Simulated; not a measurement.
# Quasiparticle gap of SnS (Pnma)

How far does one-shot GW move the HSE06 gap of SnS (Pnma)?

Calculated with an electronic-structure code; HSE06, then G0W0 on it, plane waves, PAW.

**The experiments to reproduce.**

- Gap 1.3 eV: optical gap for polarisation along zigzag (a) direction, approximate; spectroscopic ellipsometry; 300 K; bulk crystal (single crystal, temperature-gradient growth) (“Anisotropic Behavior of Excitons in Single Crystal alpha-SnS”, 2020, arxiv:2007.03449).

- Gap 1.09 eV: fundamental indirect gap at room temperature; optical absorption; 300 K; bulk crystal (exfoliated Bridgman single crystal) (“Linear dichroism of the optical properties of SnS and SnSe van der Waals crystals”, 2024, arxiv:2409.17412).

- Gap 1.07 eV: experimental band gap of bulk SnS, quoted; ceramic (bulk SnS from earlier work) (quoted in “Enhanced Thermoelectric Performance of Tin(II) Sulfide Thin Films Prepared by Aerosol Assisted Chemical Vapor Deposition”, 2023, pmc:10131136).

- Gap 1.48 eV: direct optical gap for light polarized along armchair (y), Gamma-Y valley, Tauc plot; polarized reflection/transmission, direct Tauc plot; 300 K; bulk crystal (“Accessing valley degree of freedom in bulk Tin(II) sulfide at room temperature”, 2018, pmc:5899090).

- Gap 1.05 eV: indirect optical gap; diffuse reflectance UV-Vis spectroscopy; ceramic (sintered textured pellet) (“Topotactic anion-exchange in thermoelectric nanostructured layered tin chalcogenides with reduced selenium content”, 2018, pmc:5939836).

This is a selection; 5 further reports are not listed.

Most raw output is cut from this account.

In doubt: masses and optical values from hybrid runs of this build are listed as unsure (step 3), which bears on the screening that GW takes from such a start.

## (1) Set-up

Symmetry: Pnma, No. 62, orthorhombic system. The conventional cell has a = 11.200 Å, b = 3.987 Å, c = 4.334 Å, α = 90.00°, β = 90.00°, γ = 90.00°. Nearest to Sn lie 3 S at 2.63 to 2.67 Å. Nearest to S lie 3 Sn at 2.63 to 2.67 Å. Farther neighbours and most contacts between anions are not listed.

Structure file:

```cif
data_structure
_symmetry_space_group_name_H-M 'Pnma'
_symmetry_Int_Tables_number 62
_cell_length_a 11.2000
_cell_length_b 3.9870
_cell_length_c 4.3340
_cell_angle_alpha 90.000
_cell_angle_beta 90.000
_cell_angle_gamma 90.000
_cell_volume 193.53
loop_
_atom_site_label
_atom_site_type_symbol
_atom_site_symmetry_multiplicity
_atom_site_Wyckoff_symbol
_atom_site_fract_x
_atom_site_fract_y
_atom_site_fract_z
_atom_site_occupancy
Sn1 Sn 4 c 0.11940 0.25000 0.11980 1
S1 S 4 c 0.85080 0.25000 0.47930 1
```

The cell and positions come from the Crystallography Open Database and are kept as given unless a step says otherwise. The default PAW set here is soft_2. Its files were made with PBE.

## (2) The starting point: HSE06

HSE06 mixes in a quarter of exact exchange at short range. Exchange couples all pairs of k points, which makes a full band path dear, so levels are read on the mesh and at chosen points.

This step: DFT, HSE06, plane waves, PAW.

Contents of input.yaml:

```yaml
crystal:
  lattice:
    - [11.2, 0.0, 0.0]
    - [0.0, 3.987, 0.0]
    - [0.0, 0.0, 4.334]
  atoms:
    - { symbol: Sn, position: [0.1194, 0.25, 0.1198] }
    - { symbol: Sn, position: [0.3806, 0.75, 0.6198] }
    - { symbol: Sn, position: [0.6194, 0.25, 0.3802] }
    - { symbol: Sn, position: [0.8806, 0.75, 0.8802] }
    - { symbol: S, position: [0.8508, 0.25, 0.4793] }
    - { symbol: S, position: [0.6492, 0.75, 0.9793] }
    - { symbol: S, position: [0.3508, 0.25, 0.0207] }
    - { symbol: S, position: [0.1492, 0.75, 0.5207] }
kpoints:
  mp_grid: { grid: [2, 4, 4] }
  band_path:
    path:
      - [0.0, 0.0, 0.0]
      - [0.5, 0.0, 0.0]
      - [0.5, 0.5, 0.0]
      - [0.0, 0.5, 0.0]
      - [0.0, 0.0, 0.5]
      - [0.5, 0.0, 0.5]
      - [0.5, 0.5, 0.5]
      - [0.0, 0.5, 0.5]
      - [0.0, 0.0, 0.45]
      - [0.0, 0.3333333333, 0.0]
      - [0.0, 0.3, 0.0]
    npoints: 1
hamiltonian:
  xc: hse06
scf:
  occupations: { method: fixed }
  n_extra_bands: 6
output:
  eigenvalues: true
```

On the command line:

```
> dft run input.yaml --threads 2 --pin off --max-ram 92160MiB --backend cuda --events-out ev --progress --plain --runs-dir out --devices 1 --max-vram 13GiB  # rebuilt from the run's record
```

Wall time 45 s (1 × NVIDIA H100 80GB HBM3 (shared by 6 runs) with 2 threads of AMD EPYC 7R13 (Zen 3), shared host); peak memory 1.5 GiB; 47 s of CPU time.

Numbers from this step:

* gap: 1.125 eV
* valence top at: k = (0.000, 0.000, 0.450)
* conduction bottom at: k = (0.000, 0.333, 0.000)
* least direct gap: 1.388 eV
* exact-exchange fraction: 0.25

The gap is indirect, with the least direct gap 0.26 eV higher.

## (3) The quasiparticle correction

Now the one-shot GW correction: screening in the RPA, then the self-energy of the levels asked for.

This step: G0W0 on HSE06, plane waves, PAW.

input.yaml, the sections that differ from step 2:

```yaml
kpoints:
  mp_grid: { grid: [2, 4, 4] }
scf:
  occupations: { method: fixed }
gw:
  n_empty_bands: 1061
  ecut_chi: 180.0
  qp_bands: [v2, c2]
  qp_kpoints: band_edges
  screening: { model: contour_deformation }
# crystal, hamiltonian: as in step 2
# output: removed
```

The job ended after 6.7 min (1 × NVIDIA H100 80GB HBM3 (shared by 6 runs) with 2 threads; peak memory 5.7 GiB; 8.8 min of CPU time).

Numbers from this step:

| Property | Result |
| --- | --- |
| bands summed | 1101 |
| RPA ε∞ on this mesh (eigenvalues) | 9.791, 10.47, 12.24 |
| plane waves in the screening matrix | 1065 |
| q-points in the mesh | 32 |
| G0W0 gap on the mesh | 1.574 eV |
| k of the valence top | -0.5, 0, -0.5 |
| k of the conduction bottom | 0, 0, 0 |
| starting gap on the mesh | 1.381 eV |
| Z at the valence top | 0.7817 |
| Z at the conduction bottom | 0.7989 |
| least direct G0W0 gap on the computed points | 2.046 eV |

The gap on the mesh goes from 1.38 eV to 1.57 eV, a correction of +0.19 eV. Between the two edge states, bare exchange in place of the xc potential would open the gap by 3.93 eV, and correlation takes back 3.74 eV. The start differs from the 1.12 eV found before because this mesh misses an edge.

Limits: finite bands, cutoff and mesh; no spin-orbit coupling; coarse k mesh. v1 is the top filled band, c1 the lowest empty one. Levels before and after the correction, in eV, zero at the valence-band top of each column:

|  | conduction bottom | valence top |
| --- | --- | --- |
| HSE06 | 1.38 | 0.00 |
| G0W0 | 1.57 | 0.00 |

|  | level | occupation | energy (eV) |
| --- | --- | --- | --- |
| HSE06 | Γ v2 | 2 | -1.035 |
| HSE06 | Γ v1 | 2 | -0.678 |
| HSE06 | Γ c1 | 0 | 1.381 |
| HSE06 | Γ c2 | 0 | 3.458 |
| HSE06 | (-0.5 0 -0.5) v2-v1 | 2 | 0.000 |
| HSE06 | (-0.5 0 -0.5) c1-c2 | 0 | 1.928 |
| G0W0 | Γ v2 | 2 | -0.909 |
| G0W0 | Γ v1 | 2 | -0.584 |
| G0W0 | Γ c1 | 0 | 1.574 |
| G0W0 | Γ c2 | 0 | 3.599 |
| G0W0 | (-0.5 0 -0.5) v2-v1 | 2 | 0.000 |
| G0W0 | (-0.5 0 -0.5) c1-c2 | 0 | 2.118 |

The parts of the quasiparticle energy at the two band edges (eV; QP = start + Σx + Σc − Vxc):

| run | edge | start | Σx | Σc | Vxc | Z | QP |
| --- | --- | --- | --- | --- | --- | --- | --- |
| G0W0 | valence top | 8.03 | -16.08 | 0.18 | -15.54 | 0.78 | 7.67 |
| G0W0 | conduction bottom | 9.41 | -7.97 | -3.56 | -11.36 | 0.80 | 9.24 |

For a hybrid start, Vxc holds its share of exact exchange.

## (4) Results

| Quantity | Value |
| --- | --- |
| HSE06 gap | 1.12 eV, indirect |
| G0W0 gap on the mesh | 1.57 eV, from k = (-0.500, 0.000, -0.500) to k = Γ |
| GW settings | 2×4×4 mesh, 1061 empty bands, screening to 180 eV |
| known limits | not at the basis limit; no spin-orbit coupling; coarse k mesh |

In words: The starting gap on the GW mesh lies 0.26 eV above that of the first step, which used other files or more points, so the gap over the zone is lower by roughly that much. The correction moves the gap on the mesh from 1.38 eV to 1.57 eV (+0.19 eV): the valence edge shifts by −0.36 eV and the conduction edge by −0.17 eV on the run's own scale. Z is 0.78 and 0.80 at the edges, as usual for well-defined quasiparticles. The GW step took 6.7 min, about 9.0 times the 45 s of the HSE06 step. Bands and cutoff are finite, so the gap is not at the basis limit. The miss can reach some tenths of an eV and take either sign; the mesh is an error of its own. Against experiment, by G0W0@HSE06: the gap of 1.57 eV lies +0.48 eV from the measured 1.09 eV (indirect, 300 K, 2024); the gap of 1.57 eV lies +0.50 eV from the measured 1.07 eV (kind not stated, quoted 2023); the gap of 1.57 eV lies +0.52 eV from the measured 1.05 eV (indirect, 2018). The calculation has static nuclei and no excitons; a measured gap holds zero-point and thermal motion, which mostly lowers it. The 2×4×4 mesh is coarse for this cell (its supercell is 16 Å along the shortest edge). The RPA ε∞ on it, from the HSE06 start, is 9.79, 10.47 and 12.24; such meshes misread the long-range screening, most where the gap is narrow. The many-body steps are scalar-relativistic: spin-orbit coupling is not in them.

[Paths, hosts, dates, memory and timing lines, banners, echoed tables and standing remarks are left out of the program output.]

[Logs are printed without paths, hosts, clocks, repeated set-up lines and the standing remarks that a program may print on its own settings, such as how far it seeks lower states.]

[Runs of the session that timed out or met a known fault of the program may be left out.]

[Cells called generated may have been cut or substituted from an entry of the Crystallography Open Database or the Materials Project.]

[Hosts, paths, dates, database ids (printed as entryN), source tags and the programs' standing remarks are cut or masked in the printed files.]
